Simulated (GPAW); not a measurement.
# A GW chain in GPAW: MoSe2 (P6_3/mmc), part 2 of 2

Aim: the G0W0 gap of MoSe2 (P6_3/mmc) on PBE, step by step.

GPAW 26.7.0; PBE and many-body steps on it, plane waves. Known limits of the many-body steps: not at the basis limit; no spin-orbit coupling; coarse k mesh.

So far. Step 3 (Bands along the symmetry lines): The gap is 0.869 eV, as in the run before at this level. Step 4 (Empty states on the mesh, 6×6×2 mesh, 170 bands): On this mesh the gap is 0.869 eV.

The database entry behind the starting cell has ideal inner coordinates that were not refined, so it need not match the best structure at ambient conditions.

## Step 5: Screening and self-energy, 6×6×2 mesh, 160 bands, screening to 70 eV

G0W0 replaces the xc potential by the self-energy, built once from these orbitals. Only a window of levels is corrected, while the sums run over the empty bands that the input names.

This step: G0W0 on PBE, plane waves, PAW.

run.py reads:

```python
import json
import numpy as np
from gpaw.mpi import world
from gpaw.response.g0w0 import G0W0

gw = G0W0('full.gpw',
    filename='gw',
    kpts=[0, 8],
    bands=(24, 28),
    ecut=70,
    nbands=160,
    integrate_gamma='WS',
    ppa=True)
gw.calculate()
res = {mode: {k: v for k, v in r.items() if k != 'sigma_eskwn'}
       for mode, r in gw.all_results.items()}

if world.rank == 0:
    with open('result.json', 'w') as f:
        json.dump(res, f, default=lambda x: x.tolist())
```

Launch:

```
mpirun -n 8 gpaw python run.py
```

Numbers of over 12 decimals in the logs are rounded to 6 here.

The program printed:

```text
Using integrator: PointIntegrator
FrequencyGridDescriptor(from 0.000+0.000j to 0.000+27.211j eV, 2 points)
Nonperiodic BCs:  [False False False]
Using integrator: PointIntegrator
FrequencyGridDescriptor(from 0.000+0.000j to 0.000+27.211j eV, 2 points)
Nonperiodic BCs:  [False False False]
  ___  _ _ _
 |   || | | |
 | | || | | |
 |__ ||_____|
 |___|

BZ k-points: Symmetries present (total): 12

  [... matrices ...]
72 k-points: 6 x 6 x 2 Monkhorst-Pack grid + [1/12,1/12,1/4]
14 k-points in the irreducible part of the Brillouin zone
       k-points in crystal coordinates                weights
   0:     0.00000000    0.00000000    0.00000000          1/72
   1:     0.00000000    0.00000000    0.50000000          1/72
   2:     0.16666667    0.00000000    0.00000000          6/72
   3:     0.16666667    0.00000000    0.50000000          6/72
   4:     0.33333333   -0.16666667    0.00000000          6/72
   5:     0.33333333   -0.16666667    0.50000000          6/72
   6:     0.33333333    0.00000000    0.00000000          6/72
   7:     0.33333333    0.00000000    0.50000000          6/72
   8:     0.33333333    0.33333333    0.00000000          2/72
   9:     0.33333333    0.33333333    0.50000000          2/72
          ...
  13:     0.50000000    0.50000000    0.50000000          3/72

Distributing spins, k-points and bands (1 x 2 x 4) over 8 processes
Number of blocks: 1

Quasi particle states:
k-points (IBZ indices): [0, 8]
Band range: (24, 28)
  [... matrices ...]
Computational parameters:
Plane wave cut-off: 70 eV
Number of bands: 160
Coulomb cutoff: None
Broadening: 0.1 eV

fxc modes: GW
Kernel: RPA
Using Godby-Needs plasmon-pole approximation:
  Fitting energy: i*E0, E0 = 1.000 Hartree
Summing all q:

Calculating screened Coulomb potential
No Coulomb truncation
FrequencyGridDescriptor(from 0.000+0.000j to 0.000+27.211j eV, 2 points)
Removing empty qpoint cache files...

Calculating chi0 body with:
    Ground state adapter containing:
    Number of spins: 1
    Number of kpoints: 72
    Number of irreducible kpoints: 14
    Number of completely occupied states: 26
    Number of partially occupied states: 26
    Occupied states memory: 8.2265625 M / cpu

    Linear response parametrization:
    q_c: [1.3877787807814457e-17, 1.3877787807814457e-17, 0.0]
    Number of frequency points: 2
    Planewave cutoff: 70.0
    Number of bands: 160
    Number of planewaves: 149
    Broadening (eta): 1e-06
    comm.size: 8
    kncomm.size: 8
    blockcomm.size: 1

    Memory estimate of potentially large arrays:
        chi0_wGG: 0.677521 M / cpu
Integrating chi0 body.

Symmetries of q_c:
    Direct symmetries (Uq -> q): 12
    Indirect symmetries (TUq -> q): 0
In total 12 allowed symmetries.

  [... matrices ...]
14 groups of equivalent kpoints. 80.555556% reduction.

Integral kind: response function
Integrating chi0 head and wings.

Symmetries of q_c:
    Direct symmetries (Uq -> q): 12
    Indirect symmetries (TUq -> q): 0
In total 12 allowed symmetries.

  [... matrices ...]
14 groups of equivalent kpoints. 80.555556% reduction.

Integral kind: response function wings

Calculating chi0 body with:
    Ground state adapter containing:
    Number of spins: 1
    Number of kpoints: 72
    Number of irreducible kpoints: 14
    Number of completely occupied states: 26
    Number of partially occupied states: 26
[... the further q-points ...]

Results:
f:      Occupation numbers
eps:     KS-eigenvalues [eV]
vxc:     KS vxc [eV]
exx:     Exact exchange [eV]
sigma:   Self-energies [eV]
dsigma:  Self-energy derivatives
Z:       Renormalization factors
qp:      QP-energies [eV]

k-point 0 (0): (0.000, 0.000, 0.000)                GW
band       f     eps     vxc     exx   sigma  dsigma       Z      qp
                                                                   GW
  24   1.000   7.571 -15.830 -17.886   1.970  -0.255   0.797   7.502
  25   1.000   8.447 -19.227 -19.640   1.123  -0.278   0.782   9.002
  26   0.000  10.848 -18.266 -13.856  -3.286  -0.265   0.791  11.737
  27   0.000  10.848 -18.266 -13.856  -3.286  -0.265   0.791  11.737

k-point 1 (8): (0.333, 0.333, 0.000)                GW
band       f     eps     vxc     exx   sigma  dsigma       Z      qp
                                                                   GW
  24   1.000   7.784 -18.453 -18.806   1.041  -0.282   0.780   8.321
  25   1.000   7.955 -19.052 -19.290   1.004  -0.283   0.780   8.552
  26   0.000   9.315 -20.344 -16.083  -2.837  -0.286   0.777  10.423
  27   0.000   9.315 -20.344 -16.083  -2.837  -0.286   0.777  10.423
```

It took 2.2 min on 8 MPI ranks of Arm Neoverse V2, shared host; peak memory 3.1 GiB; 15 min of CPU time.

This step gave:

```yaml
g0w0_gap_on_the_points_computed: 1.421 eV
least_direct_g0w0_gap_on_the_computed_points: 1.871 eV
z_at_the_valence_top: 0.7825
z_at_the_conduction_bottom: 0.7773
starting_gap_on_the_mesh: 0.8685 eV
k_of_the_valence_top: 0, 0, 0
k_of_the_conduction_bottom: 0.3333, 0.3333, 0
```

The gap on the mesh goes from 0.87 eV to 1.42 eV, a correction of +0.55 eV.

Limits: finite bands, cutoff and mesh; no spin-orbit coupling; coarse k mesh. v1 is the top filled band, c1 the lowest empty one. The levels before and after the correction (eV, zero at the valence-band top of each column):

```
           conduction bottom  valence top
Kohn-Sham               0.87         0.00
     G0W0               1.42         0.00
```

```
                           level  energy (eV)
Kohn-Sham                   Γ v2       -0.876
Kohn-Sham                   Γ v1        0.000
Kohn-Sham                Γ c1-c2        2.401
Kohn-Sham     (0.333 0.333 0) v2       -0.662
Kohn-Sham     (0.333 0.333 0) v1       -0.492
Kohn-Sham  (0.333 0.333 0) c1-c2        0.869
     G0W0                   Γ v2       -1.500
     G0W0                   Γ v1        0.000
     G0W0                Γ c1-c2        2.735
     G0W0     (0.333 0.333 0) v2       -0.681
     G0W0     (0.333 0.333 0) v1       -0.450
     G0W0  (0.333 0.333 0) c1-c2        1.421
```

## Step 6: Where the time went

Times are wall times on 8 MPI ranks of Arm Neoverse V2, shared host, good to a factor of about two.

```
                          step     time  share  memory (GiB)
                  ground state     11 s    5 %           1.5
bands along the symmetry lines     20 s   10 %           1.7
      empty states on the mesh     46 s   22 %           1.8
     screening and self-energy  2.2 min   63 %           3.1
```

## Step 7: What came out

- PBE gap: 0.87 eV, indirect
- G0W0 gap on the mesh: 1.42 eV
- GW settings: 6×6×2 mesh, 160 bands, screening to 70 eV, Godby-Needs plasmon pole
- known limits: not at the basis limit; no spin-orbit coupling; coarse k mesh

**Reading.** G0W0 moves the gap on the mesh from 0.87 eV to 1.42 eV (+0.55 eV), with Z of 0.78 and 0.78 at the edges. Only 2 of the mesh's irreducible points were corrected, so a valley elsewhere could overtake. The dearest step here is «screening and self-energy». Bands and cutoff are finite, so the gap is not at the basis limit. The miss can reach some tenths of an eV and take either sign; the mesh is an error of its own. These stock PAW sets were not made for GW; the filled d or f shell of Se lies in the frozen core, which bears on start and correction. In the G0W0 run levels were corrected at 2 k points alone, so a gap called «on the mesh» is the least over those, and an edge elsewhere would be missed. The 6×6×2 mesh is coarse for this cell, which bears on the long-range parts of exchange and screening. The many-body steps are scalar-relativistic: spin-orbit coupling is not in them.

[Paths, hosts, dates, memory and timing lines, banners, echoed tables and standing remarks are left out of the program output.]

[Logs are printed without paths, hosts, clocks, repeated set-up lines and the standing remarks that a program may print on its own settings, such as how far it seeks lower states.]

[Runs of the session that timed out or met a known fault of the program may be left out.]

[Hosts, paths, dates, database ids (printed as entryN), source tags and the programs' standing remarks are cut or masked in the printed files.]
